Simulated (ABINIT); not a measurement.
# Cl (Cmce): G0W0 with ABINIT, start to end, part 3 of 3

How does a plane-wave GW calculation on Cl (Cmce) run from the first input to the gap?

ABINIT 10.8.3; PBE and many-body steps on it, plane waves. Known limits of the many-body steps: not at the basis limit; coarse k mesh.

So far. Step 3 (Bands along the symmetry lines): The gap is 2.457 eV, −0.012 eV from the run before at this level. Step 4 (Empty states on the mesh, 4×4×1 mesh, 99 bands): On this mesh the gap is 2.469 eV.

### 5. Screening, 4×4×1 mesh, 91 bands, screening to 106.1 eV

The RPA dielectric matrix is built and inverted for each q.

This step: RPA screening on PBE, plane waves, norm-conserving pseudopotentials.

run.abi reads:

```
acell 3*1.0 Angstrom
rprim 
  3.145000000000 -2.250000000000 0.000000000000
  3.145000000000 2.250000000000 0.000000000000
  0.000000000000 0.000000000000 8.210000000000
ntypat 1
znucl 17
natom 4
typat 1 1 1 1
xred 
  0.870000000000 0.130000000000 0.100000000000
  0.630000000000 0.370000000000 0.600000000000
  0.130000000000 0.870000000000 0.900000000000
  0.370000000000 0.630000000000 0.400000000000
pp_dirpath "pseudos"
pseudos "Cl.upf"
ecut 25
ngkpt 4 4 1
nshiftk 1
shiftk 0 0 0
kptopt 1
chksymbreak 0
istwfk *1
occopt 1
irdwfk 1
optdriver 3
nband 91
ecuteps 3.9
inclvkb 2
awtr 1
symchi 1
indata_prefix "in"
outdata_prefix "out"
tmpdata_prefix "tmp"
```

Started as:

```sh
$ OMP_NUM_THREADS=1 mpirun -n 8 abinit run.abi > log
```

Numbers of over 12 decimals in the logs are rounded to 6 here.

What it wrote:

```text
.Version 10.8.3 of ABINIT. v10.8.2 released Aug 2026.

 Symmetries : space group Cm c a (# 64); Bravais oC (1-face-center ortho.)
[... echo of the input left out ...]
== DATASET  1 ==================================================================
-   mpi_nproc: 8, omp_nthreads: 1 (-1 if OMP is not activated)

--- !DatasetInfo
iteration_state: {dtset: 1, }
dimensions: {natom: 4, nkpt: 7, mband: 91, nsppol: 1, nspinor: 1, nspden: 1, mpw: 4689, }
cutoff_energies: {ecut:  25.0, pawecutdg:  -1.0, }
electrons: {nelect:   2.80000000E+01, charge:   0.00000000E+00, occopt:   1.00000000E+00, tsmear:   1.00000000E-02, }

 SCREENING: Calculation of the susceptibility and dielectric matrices

 Based on a program developped by R.W. Godby, V. Olevano, G. Onida, and L. Reining.
 Incorporated in ABINIT by V. Olevano, G.-M. Rignanese, and M. Torrent.
.Using double precision arithmetic ; gwpc =  8

[... cell and pseudopotentials left out ...]
--------------------------------------------------------------------------------

 ==== K-mesh for the wavefunctions ====
 Number of points in the irreducible wedge :     7
[... list of points left out ...]
 Together with  8 symmetry operations and time-reversal symmetry
 yields    16 points in the full Brillouin Zone.

 ==== Q-mesh for the screening function ====
 Number of points in the irreducible wedge :     7
[... list of points left out ...]
 Together with  8 symmetry operations and time-reversal symmetry
 yields    16 points in the full Brillouin Zone.

 setmesh: FFT mesh size selected  =    24x   24x   50
          total number of points  =        28800

 vcoul_init : cutoff-mode = AUXILIARY_FUNCTION
 q-points for optical limit:   1
     1)      0.000010    0.000020    0.000030

- screening: taking advantage of time-reversal symmetry
- Maximum band index for partially occupied states nbvw = 14
- Remaining bands to be divided among processors   nbcw = 77
- Number of bands treated by each node ~9

 Number of electrons calculated from density =   28.0000; Expected =   28.0000
 average of density, n =  0.035710
 r_s =    1.8838
 omega_plasma =   18.2284 [eV]

 calculating chi0 at frequencies [eV] :
  1    0.000000E+00    0.000000E+00
  2    0.000000E+00    1.822838E+01

--------------------------------------------------------------------------------
  q-point number  1        q = ( 0.000000, 0.000000, 0.000000) [r.l.u.]
--------------------------------------------------------------------------------
[... chi0 elements left out ...]
 For q-point:  0.000010 0.000020 0.000030
  dielectric constant =   2.6817
  dielectric constant without local fields =   3.3072

  Average fulfillment of the sum rule on Im[epsilon] for q-point    1 :     64.45  [%]
[... wings left out ...]
  q-point number  2        q = ( 0.250000, 0.000000, 0.000000) [r.l.u.]
--------------------------------------------------------------------------------
[... chi0 elements left out ...]
  Average fulfillment of the sum rule on Im[epsilon] for q-point    2 :     70.06  [%]

 [... 5 further q-points ...]
```

Run time: 11 s. Hardware: 8 MPI ranks of Arm Neoverse V1, shared host; peak memory 1.5 GiB.

This step gave:

| Property | Result |
| --- | --- |
| ε∞ with local fields, on this mesh, along the program's q direction | 2.682 |
| the same without local fields | 3.307 |
| plasma frequency | 18.23 eV |
| plane waves in the screening matrix | 291 |

Local fields lower ε∞ by 19 %. On a Γ-centred mesh this coarse the value itself is usually too large, while a short band sum pulls it down.

### 6. Self-energy, 4×4×1 mesh, 91 bands, screening to 106.1 eV

The self-energy is evaluated for the states that the input lists, and the levels follow from it, in one-shot runs by the linearised quasiparticle equation.

This step: G0W0 on PBE, plane waves, norm-conserving pseudopotentials.

Changes to run.abi since step 5:

```diff
@@ -25,8 +25,17 @@
 irdwfk 1
-optdriver 3
+optdriver 4
 nband 91
+gwcalctyp 0
+ecutsigx 25
+symsigma 1
+nkptgw 2
+kptgw 
+  0.5000000000 0.5000000000 0.0000000000
+  0.0000000000 0.0000000000 0.0000000000
+bdgw 
+  13 16
+  13 16
 ecuteps 3.9
-inclvkb 2
-awtr 1
-symchi 1
+irdscr 1
+ppmodel 1
 indata_prefix "in"
```

What it wrote:

```text
.Version 10.8.3 of ABINIT. v10.8.2 released Aug 2026.

 Symmetries : space group Cm c a (# 64); Bravais oC (1-face-center ortho.)
[... echo of the input left out ...]
== DATASET  1 ==================================================================
-   mpi_nproc: 8, omp_nthreads: 1 (-1 if OMP is not activated)

--- !DatasetInfo
iteration_state: {dtset: 1, }
dimensions: {natom: 4, nkpt: 7, mband: 91, nsppol: 1, nspinor: 1, nspden: 1, mpw: 4689, }
cutoff_energies: {ecut:  25.0, pawecutdg:  -1.0, }
electrons: {nelect:   2.80000000E+01, charge:   0.00000000E+00, occopt:   1.00000000E+00, tsmear:   1.00000000E-02, }

 SIGMA: Calculation of the GW corrections

 Based on a program developped by R.W. Godby, V. Olevano, G. Onida, and L. Reining.
 Incorporated in ABINIT by V. Olevano, G.-M. Rignanese, and M. Torrent.
.Using double precision arithmetic ; gwpc =  8

[... cell and pseudopotentials left out ...]
--------------------------------------------------------------------------------

 ==== K-mesh for the wavefunctions ====
 Number of points in the irreducible wedge :     7
[... list of points left out ...]
 Together with  8 symmetry operations and time-reversal symmetry
 yields    16 points in the full Brillouin Zone.

 ==== Q-mesh for screening function ====
 Number of points in the irreducible wedge :     7
[... list of points left out ...]
 Together with  8 symmetry operations and time-reversal symmetry
 yields    16 points in the full Brillouin Zone.

 vcoul_init : cutoff-mode = AUXILIARY_FUNCTION
 q-points for optical limit:   1
     1)      0.000010    0.000020    0.000030
 setmesh: FFT mesh size selected  =    36x   36x   72
          total number of points  =        93312

 Number of electrons calculated from density =   28.0000; Expected =   28.0000
 average of density, n =  0.035710
 r_s =    1.8838
 omega_plasma =   18.2284 [eV]

 === KS Band Gaps ===
  >>>> For spin  1
   Minimum direct gap =   2.5251 [eV], located at k-point      :   0.0000  0.0000  0.0000
   Fundamental gap    =   2.4691 [eV], Top of valence bands at :   0.5000  0.5000  0.0000
                                       Bottom of conduction at :   0.0000  0.0000  0.0000
 SIGMA fundamental parameters:
 PLASMON POLE MODEL  1
 number of plane-waves for SigmaX                 4675
 number of plane-waves for SigmaC and W            291
 number of plane-waves for wavefunctions          4675
 number of bands                                    91
 number of independent spin polarizations            1
 number of spinorial components                      1
 number of k-points in IBZ                           7
 number of q-points in IBZ                           7
 number of symmetry operations                       8
 number of k-points in BZ                           16
 number of q-points in BZ                           16
 number of frequencies for dSigma/dE                 9
 frequency step for dSigma/dE [eV]                0.25
 number of omega for Sigma on real axis              0
 max omega for Sigma on real axis  [eV]           0.00
 zcut for avoiding poles [eV]                     0.10

 EPSILON^-1 parameters (SCR file):
 dimension of the eps^-1 matrix on file            291
 dimension of the eps^-1 matrix used               291
 number of plane-waves for wavefunctions          4675
 number of bands                                    91
 number of q-points in IBZ                           7
 number of frequencies                               2
 number of real frequencies                          1
 number of imag frequencies                          1

 matrix elements of self-energy operator (all in [eV])

 Perturbative Calculation

--- !SelfEnergy_ee
iteration_state: {dtset: 1, }
kpoint     : [   0.500,    0.500,    0.000, ]
spin       : 1
KS_gap     :    2.546
QP_gap     :    5.833
Delta_QP_KS:    3.287
data: !SigmaeeData |
     Band     E0 <VxcDFT>   SigX SigC(E0)      Z dSigC/dE  Sig(E)    E-E0       E
       13  -1.186 -14.316 -18.732   2.755   0.792  -0.262 -15.632  -1.316  -2.503
       14  -0.824 -14.673 -19.126   2.739   0.795  -0.257 -16.036  -1.363  -2.187
       15   1.722 -14.111  -8.947  -2.751   0.797  -0.254 -12.187   1.924   3.646
       16   1.912 -14.248  -9.061  -2.723   0.796  -0.256 -12.287   1.961   3.874

--- !SelfEnergy_ee
iteration_state: {dtset: 1, }
kpoint     : [   0.000,    0.000,    0.000, ]
spin       : 1
KS_gap     :    2.525
QP_gap     :    5.736
Delta_QP_KS:    3.211
data: !SigmaeeData |
     Band     E0 <VxcDFT>   SigX SigC(E0)      Z dSigC/dE  Sig(E)    E-E0       E
       13  -0.970 -14.511 -18.996   2.738   0.796  -0.257 -15.901  -1.390  -2.360
       14  -0.880 -14.707 -19.155   2.752   0.795  -0.258 -16.055  -1.348  -2.228
       15   1.645 -13.984  -8.922  -2.730   0.799  -0.252 -12.121   1.863   3.508
       16   2.208 -14.632  -9.221  -2.844   0.792  -0.263 -12.599   2.033   4.240

== END DATASET(S) ==============================================================
================================================================================

 -outvars: echo values of variables after computation  --------
           etotal      0.0000000000E+00
            nband          91
             nkpt           7
          spgroup          64
 [... the other variables as echoed above ...]

 Calculation completed.
```

It took 4.6 s on 8 MPI ranks; peak memory 1.3 GiB; 36 s of CPU time.

This step gave:

```yaml
g0w0_gap_on_the_points_computed: 5.695 eV
starting_gap_on_the_mesh: 2.469 eV
k_of_the_valence_top: 0.5, 0.5, 0
k_of_the_conduction_bottom: 0, 0, 0
z_at_the_valence_top: 0.795
z_at_the_conduction_bottom: 0.799
least_direct_g0w0_gap_on_the_computed_points: 5.736 eV
```

The gap on the mesh goes from 2.47 eV to 5.70 eV, a correction of +3.23 eV.

Limits: finite bands, cutoff and mesh; coarse k mesh. v1 is the top filled band, c1 the lowest empty one. The levels before and after the correction (eV, zero at the valence-band top of each column):

```
           conduction bottom  valence top
Kohn-Sham               2.47         0.00
     G0W0               5.70         0.00
```

```
                    level  energy (eV)
Kohn-Sham  (0.5 0.5 0) v2       -0.362
Kohn-Sham  (0.5 0.5 0) v1        0.000
Kohn-Sham  (0.5 0.5 0) c1        2.546
Kohn-Sham  (0.5 0.5 0) c2        2.736
Kohn-Sham            Γ v2       -0.146
Kohn-Sham            Γ v1       -0.056
Kohn-Sham            Γ c1        2.469
Kohn-Sham            Γ c2        3.031
     G0W0  (0.5 0.5 0) v2       -0.316
     G0W0  (0.5 0.5 0) v1        0.000
     G0W0  (0.5 0.5 0) c1        5.833
     G0W0  (0.5 0.5 0) c2        6.061
     G0W0            Γ v2       -0.173
     G0W0            Γ v1       -0.041
     G0W0            Γ c1        5.695
     G0W0            Γ c2        6.427
```

### 7. Where the time went

Times are wall times on 8 MPI ranks of Arm Neoverse V1, shared host, good to a factor of about two.

```
                          step   time  share  memory (GiB)
                  ground state   18 s   26 %          0.73
bands along the symmetry lines   20 s   29 %          0.71
      empty states on the mesh   14 s   21 %          0.65
                     screening   11 s   17 %           1.5
                   self-energy  4.6 s    7 %           1.3
```

### 8. Summary of results

- PBE gap: 2.46 eV, indirect
- G0W0 gap on the mesh: 5.70 eV
- GW settings: 4×4×1 mesh, 91 bands, screening to 106.1 eV, Godby-Needs plasmon pole
- known limits: not at the basis limit; coarse k mesh

G0W0 moves the gap on the mesh from 2.47 eV to 5.70 eV (+3.23 eV), with Z of 0.80 and 0.80 at the edges. Local fields lower the RPA ε∞ on this mesh from 3.31 to 2.68; a Γ-centred mesh this coarse tends to raise both, most where the direct gap is narrow, while a short band sum lowers them. Only 2 of the mesh's irreducible points were corrected, so a valley elsewhere could overtake. Bands and cutoff are finite, so the gap is not at the basis limit. The miss can reach some tenths of an eV and take either sign; the mesh is an error of its own. In the G0W0 run levels were corrected at 2 k points alone, so a gap called «on the mesh» is the least over those, and an edge elsewhere would be missed. The 4×4×1 mesh is coarse for this cell, which bears on the long-range parts of exchange and screening.

[Paths, hosts, dates, memory and timing lines, banners, echoed tables and standing remarks are left out of the program output.]

[Logs are printed without paths, hosts, clocks, repeated set-up lines and the standing remarks that a program may print on its own settings, such as how far it seeks lower states.]

[Runs of the session that timed out or met a known fault of the program may be left out.]

[Hosts, paths, dates, database ids (printed as entryN), source tags and the programs' standing remarks are cut or masked in the printed files.]

[G0W0 gaps are taken among the corrected bands and points alone; a level outside them can change the order at an edge.]

[Where the unnamed code stands beside ABINIT at settings called matched, ABINIT's density can come from a denser mesh and the files from another edition; pairs whose starting gaps differed by over 0.03 eV were left out, so agreement reads better than it is.]
